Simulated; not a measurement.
## Te2Mo (model structure) sheet: optical absorption

A sheet has no bulk dielectric constant, so the results for Te2Mo (model structure) are given per area. The cell was made here by substitution or stacking, whether or not such a phase is known.

Method: DFT, PBE, plane-wave PAW, default files, scalar-relativistic, independent-particle optical response without local fields.

This is a report of a sequence of runs, with most program output left out.

## (1) Set-up

The cell holds 3 atoms: 2 Te and 1 Mo. Its edges and angles: a = 3.502 Å, b = 3.502 Å, c = 30.855 Å, α = 90.0°, β = 90.0°, γ = 120.0°. All W replaced by Mo in a single layer of Te2W. Vacuum lies along c. The height across the vacuum is the one that the program set for its solve, not the one typed.

## (2) Relaxation

Spectra hang on bond lengths, so the cell is first brought to its minimum.

This step: DFT, PBE, plane-wave PAW, default files, scalar-relativistic, relaxation.

File input.yaml:

```yaml
crystal:
  lattice:
    - [3.50206483, 0.0, 0.0]
    - [-1.75103241, 3.03287711, 0.0]
    - [0.0, 0.0, 19.58657358]
  atoms:
    - { symbol: Te, position: [0.0, 0.0, 0.59005189] }
    - { symbol: Te, position: [0.0, 0.0, 0.40994811] }
    - { symbol: Mo, position: [0.66666667, 0.33333333, 0.5] }
  periodic: [true, true, false]
kpoints:
  mp_grid: { grid: [9, 9, 1] }
scf:
  occupations: { method: fermi_dirac, width: 0.05 }
hamiltonian:
  xc: pbe
  pseudopotentials: { kind: paw }
output:
  forces: true
  stress: true
relax:
  f_tol: 0.02
  max_steps: 50
  cell: {}
```

The run is started by

```
$ dft run input.yaml --threads 4 --pin off --max-ram 8192MiB --backend cpu --events-out ev --progress --plain --runs-dir out
```

Run time: 12 s. Hardware: 4 threads of Intel Xeon Platinum 8375C at 2.90GHz (Ice Lake), shared host; peak memory 0.67 GiB; 39 s of CPU time.

With the open boundary the program solves in a cell lengthened to 30.9 Å along the normal; volumes below are of that cell.

The steps of the relaxation:

```
step  energy less that of the first step (eV)  largest force component (eV/Å)  volume (Å³)
   1                                   0.0000                          0.9339       327.72
   2                                   0.1708                          1.5713       334.46
   3                                  -0.0712                          0.1706       338.80
   4                                  -0.0737                          0.0045       337.79
  5*                                  -0.0741                          0.0044       337.79
```

Relaxation steps marked * repeat the geometry before them on a plane-wave basis chosen anew for their cell, so energy and pressure can jump there. Relaxation step 2 was tried and not accepted.

The run keeps the 12 symmetry operations that it works with, so distortions that break them were not tested.

```
cell as run  before  after  change
      a (Å)   3.502  3.555  +1.5 %
      b (Å)   3.502  3.555  +1.5 %
```

The atoms that moved most (Å, along periodic axes as changes of fractional coordinates times the final cell, across vacuum about the mean position):

```
atom     dx     dy      dz  length
 Te2  0.000  0.000  -0.044   0.044
 Te1  0.000  0.000   0.044   0.044
```

The relaxed structure:

```xyz
3
Lattice="3.5555 0.0000 0.0000 -1.7777 3.0791 0.0000 0.0000 0.0000 30.8552" Properties=species:S:1:pos:R:3
Te    0.0000    0.0000   11.6007
Te    0.0000    0.0000    7.9858
Mo    1.7777    1.0264    9.7933
```

The relaxation ends with a largest force component of 0.0044 eV/Å.

## (3) Ground state and bands

First the ground state: is it a metal or has it a gap?

This step: DFT, PBE, plane-wave PAW, default files, scalar-relativistic, ground state.

The cell differs from the one that the last finished run ended in (c 30.855 → 18.610 Å).

File input.yaml:

```yaml
crystal:
  lattice:
    - [3.5554659682, -2.9e-09, 0.0]
    - [-1.7777329816, 3.0791238522, 0.0]
    - [0.0, 0.0, 18.61]
  atoms:
    - { symbol: Te, position: [0.0, 0.0, 0.5971223416] }
    - { symbol: Te, position: [0.0, 0.0, 0.4028776584] }
    - { symbol: Mo, position: [0.6666666667, 0.3333333333, 0.5] }
kpoints:
  mp_grid: { grid: [9, 9, 1] }
  band_path:
    path:
      - [0.0, 0.0, 0.0]
      - [0.5, 0.0, 0.0]
      - [0.33333333, 0.33333333, 0.0]
      - [0.0, 0.0, 0.0]
    npoints: 20
scf:
  occupations: { method: fermi_dirac, width: 0.05 }
  n_extra_bands: 7
hamiltonian:
  xc: pbe
  pseudopotentials: { kind: paw }
output:
  forces: true
  stress: true
  populations: true
  write_bands: true
  write_density: true
  write_potential: true
  elf: true
  volumetric_format: npy
```

The job ended after 3.8 s (4 threads; peak memory 0.65 GiB).

This step gave:

- free energy: -18916.7295 eV
- Fermi energy: 1.992 eV
- gap by band count: 1.076 eV
- electrons: 46
- symmetry operations: 12
- gap on the path: 1.076 eV
- least direct gap on the path: 1.076 eV

There is a gap, 1.08 eV on the path, so no carriers' term is needed.

The electronic bands at the labelled points (eV, zero at the Fermi level; v1 is the highest filled band, c1 the lowest empty one):

```
  point     v4     v3     v2     v1    c1    c2    c3    c4
      Γ  -2.18  -1.41  -1.41  -0.99  2.50  2.50  2.77  2.77
halfway  -2.21  -1.68  -1.57  -1.31  0.96  1.59  1.67  2.93
      M  -2.81  -2.16  -1.27  -0.86  0.85  1.19  2.72  3.09
halfway  -3.18  -2.62  -2.15  -0.73  0.82  1.45  1.89  3.09
      K  -3.45  -3.44  -2.26  -0.54  0.54  1.34  1.96  3.46
halfway  -2.98  -2.01  -1.36  -1.11  0.77  1.27  1.42  2.87
      Γ  -2.18  -1.41  -1.41  -0.99  2.50  2.50  2.77  2.77
```

Electrostatic potential energy in the ca plane at fractional y = 1.000, with atoms of Te within 0.2 Å of it. With pseudopotentials it is smooth inside the atoms' cores, unlike the true potential.

Values in units of 1e0 eV, 5 rows by 16 columns, each cell a mean:
```
 6.3  6.3  6.3  6.3  6.1 -2.8 -1.2 -5.0 -2.5 -2.2 -4.8  5.9  6.3  6.3  6.3  6.3
 6.3  6.3  6.3  6.3  6.2  3.5 -5.3 -1.2 -1.4 -5.2  1.9  6.1  6.3  6.3  6.3  6.3
 6.3  6.3  6.3  6.3  6.2  5.1  3.0 -2.0 -3.9  2.8  4.7  6.1  6.3  6.3  6.3  6.3
 6.3  6.3  6.3  6.3  6.2  1.9 -9.2 -1.9 -0.8 -9.0 -0.5  6.0  6.3  6.3  6.3  6.3
 6.3  6.3  6.3  6.3  6.1 -3.7  4.0 -5.3 -3.3  2.6 -4.6  5.9  6.3  6.3  6.3  6.3
```
Atoms in or near the plane, at fractional coordinates: Te at (0.60, 0.00), Te at (0.40, 0.00).

Valence density in the ca plane at fractional y = 1.000, with atoms of Te within 0.2 Å of it. It is the smooth field of the valence electrons, not physical close to the nuclei.

Values in units of 1e0 e/Å³, 5 rows by 16 columns, each cell a mean:
```
0.0 0.0 0.0 0.0 0.0 0.4 5.5 0.6 0.4 5.3 0.9 0.0 0.0 0.0 0.0 0.0
0.0 0.0 0.0 0.0 0.0 0.1 0.4 0.3 0.3 0.4 0.2 0.0 0.0 0.0 0.0 0.0
0.0 0.0 0.0 0.0 0.0 0.0 0.2 0.3 0.3 0.2 0.1 0.0 0.0 0.0 0.0 0.0
0.0 0.0 0.0 0.0 0.0 0.2 0.8 0.3 0.3 0.8 0.2 0.0 0.0 0.0 0.0 0.0
0.0 0.0 0.0 0.0 0.0 0.6 8.4 0.7 0.4 8.1 1.2 0.0 0.0 0.0 0.0 0.0
```
Atoms in or near the plane, at fractional coordinates: Te at (0.60, 0.00), Te at (0.40, 0.00).

## (4) Spectrum

The spectrum is a sum over vertical transitions between filled and empty bands at the fixed density, so many empty bands are needed.

This step: DFT, PBE, plane-wave PAW, default files, scalar-relativistic, independent-particle optical response without local fields.

input.yaml, the sections that differ from step 3:

```yaml
kpoints:
  mp_grid: { grid: [9, 9, 1] }
scf:
  occupations: { method: fixed }
output:
  optics:
    e_range: [0, 12]
    de: 0.05
    sigma: 0.1
    nscf_kmesh: { grid: [15, 15, 1] }
    bands: { spectra_wanted_up_to: 12 }
# crystal, hamiltonian: as in step 3
```

It took 18 s on 4 threads; peak memory 1.2 GiB.

Read-outs, printed or worked out from the files:

```
static polarisability along x                         : 10.97 Å
onset (0.5 % absorbance, or the direct gap if higher) : 1.077 eV
strongest absorbance peak                             : 4.893 eV
peak absorbance                                       : 24.60 %
least direct gap on the mesh                          : 1.077 eV
bands summed                                          : 58
spectra valid up to                                   : 16.55 eV
program's estimate of the k-sum error in Im epsilon   : 0.12 %
electrons in the f-sum                                : 24.30
```

The absorbance of the free sheet, E ∥ x or y has structure finer than the step of the table below, so its rows give means over 0.5 eV, whole bins alone (the curve runs from 0 to 12 eV). Peaks (eV: height): 1.75: 18.8, 2.95: 22.4, 3.55: 22.6, 4.90: 24.6, 6.85: 8.29, 7.85: 14.8, 8.45: 21.6.

Table of absorbance of the free sheet, E ∥ x or y by photon energy; means over each step:

```
photon energy (eV)  absorbance of the free sheet, E ∥ x or y (%)
               0.5                                             0
               1.0                                          1.49
               1.5                                          7.92
               2.0                                          11.5
               2.5                                          13.3
               3.0                                          21.1
               3.5                                          19.6
               4.0                                          14.9
               4.5                                          18.1
               5.0                                          18.8
               5.5                                          7.03
               6.0                                          6.63
               6.5                                          6.24
               7.0                                          6.15
               7.5                                          8.94
               8.0                                          13.5
               8.5                                          19.5
               9.0                                          15.2
               9.5                                          12.4
              10.0                                          9.77
              10.5                                          8.36
              11.0                                          8.82
              11.5                                          6.51
```

The Im polarisability per area, E ∥ x or y has structure finer than the step of the table below, so its rows give means over 0.25 eV, whole bins alone (the curve runs from 0 to 12 eV). Peaks (eV: height): 1.750: 21.1, 2.800: 15.9, 3.550: 13.2, 4.900: 10.8, 8.400: 5.26.

Table of Im polarisability per area, E ∥ x or y by photon energy; means over each step:

photon energy (eV), Im polarisability per area, E ∥ x or y (Å) and a bar:
```
     0.50        0.0 
     0.75        0.0 
     1.00        1.6 ###
     1.25        5.4 ##########
     1.50        6.9 ############
     1.75       17.0 ##############################
     2.00        8.6 ###############
     2.25        8.2 ##############
     2.50        8.5 ###############
     2.75       14.9 ##########################
     3.00       14.7 ##########################
     3.25       11.6 ####################
     3.50       11.8 #####################
     3.75        8.9 ################
     4.00        7.3 #############
     4.25        6.3 ###########
     4.50        8.2 ##############
     4.75        8.8 ################
     5.00        8.4 ###############
     5.25        3.5 ######
     5.50        2.1 ####
     5.75        1.9 ###
     6.00        1.9 ###
     6.25        1.5 ###
     6.50        1.6 ###
     6.75        1.9 ###
     7.00        1.4 ##
     7.25        1.3 ##
     7.50        2.0 ####
     7.75        3.0 #####
     8.00        2.8 #####
     8.25        4.0 #######
     8.50        4.9 #########
     8.75        3.8 #######
     9.00        3.2 ######
     9.25        2.5 ####
     9.50        2.4 ####
     9.75        2.0 ###
    10.00        1.8 ###
    10.25        1.4 ##
    10.50        1.4 ##
    10.75        1.5 ###
    11.00        1.4 ##
    11.25        1.2 ##
    11.50        0.9 ##
    11.75        0.9 ##
```

Table of Re polarisability per area, E ∥ x or y by photon energy:

photon energy (eV), Re polarisability per area, E ∥ x or y (Å) and a bar from the least value:
```
      0.0       11.0 #######################
      0.5       11.6 ########################
      1.0       16.1 #############################
      1.5       16.6 ##############################
      2.0        5.7 ################
      2.5        9.9 #####################
      3.0        1.7 ###########
      3.5        1.2 ##########
      4.0       -2.2 ######
      4.5       -1.0 #######
      5.0       -6.9 
      5.5       -3.8 ####
      6.0       -2.2 ######
      6.5       -0.9 ########
      7.0       -1.0 ########
      7.5        0.8 ##########
      8.0        0.0 #########
      8.5       -1.2 #######
      9.0       -2.3 ######
      9.5       -2.1 ######
     10.0       -2.0 ######
     10.5       -1.5 #######
     11.0       -1.6 #######
     11.5       -1.5 #######
     12.0       -1.2 #######
```

## (5) Static response with local fields

Perturbation theory gives the static response with local fields and the functional's kernel, and it needs no empty bands.

This step: DFT, PBE, plane-wave PAW, default files, scalar-relativistic, static field response by perturbation theory with local fields.

input.yaml, the sections that differ from step 4:

```yaml
crystal:
  lattice:
    - [3.5554659682, -2.9e-09, 0.0]
    - [-1.7777329816, 3.0791238522, 0.0]
    - [0.0, 0.0, 18.61]
  atoms:
    - { symbol: Te, position: [0.0, 0.0, 0.5971223416] }
    - { symbol: Te, position: [0.0, 0.0, 0.4028776584] }
    - { symbol: Mo, position: [0.6666666667, 0.3333333333, 0.5] }
  periodic: [true, true, false]
dielectric: {}
# kpoints, scf, hamiltonian: as in step 4
# output: removed
```

Run time: 43 s. Hardware: 4 threads; peak memory 1.6 GiB; 2.7 min of CPU time.

This step gave:

* static polarisability along x: 10.45 Å

Polarisability per area with local fields (Å):

```
10.45  0.00  0.00
 0.00 10.45  0.00
 0.00  0.00  0.50
```

Diagonal elements. Born, by row:

```
atom  Z*xx (e)  Z*yy (e)  Z*zz (e)
 Te1     1.598     1.598     0.076
 Te2     1.598     1.598     0.076
 Mo3    -3.196    -3.196    -0.151
```

The principal values of the polarisability per area with local fields are 0.50, 10.45 and 10.45 Å.

## (6) Outcome

```json
{
 "gap on the path": "1.08 eV",
 "least direct gap on the path": "1.08 eV",
 "static polarisability along x": "11.0 Å",
 "onset (0.5 % absorbance, or the direct gap if higher)": "1.08 eV",
 "strongest absorbance peak": "4.89 eV",
 "peak absorbance": "24.6 %",
 "static polarisability along x (static response with local fields)": "10.4 Å"
}
```

In words: At this level (PBE, independent particles) the Te2Mo sheet has a static in-plane polarisability of 10.97 Å (10.45 Å with local fields) and absorbs 11.1 % of green light at normal incidence. The gap on the path is direct, 1.08 eV. Lines 0.1 eV wide carry a tail of absorption under the direct gap, past the threshold already at 0.99 eV. In the base run the highest peak of the absorbance is 24.6 % of normally incident light, at 4.89 eV (E ∥ x, up to 12 eV). With local fields and the functional's kernel the static response is 10.4 against 11.0 for independent particles (-5 %). In the base spectrum excitons and phonon-assisted transitions are missing, and so are local fields; PBE gaps are as a rule too small, which pulls the onset down and the polarisability up. In the base run ε includes the program's bounded estimate of what the bands above those summed add. Spin-orbit coupling is left out although heavy atoms are present. In the base run the cell is 18.6 Å high, and the in-plane polarisability is (ε − 1) times that height over 4π; a run in another cell uses its own height.

[Logs are printed without paths, hosts, clocks, repeated set-up lines and the standing remarks that a program may print on its own settings, such as how far it seeks lower states.]

[Hosts, paths, dates, database ids (printed as entryN), source tags and the programs' standing remarks are cut or masked in the printed files.]
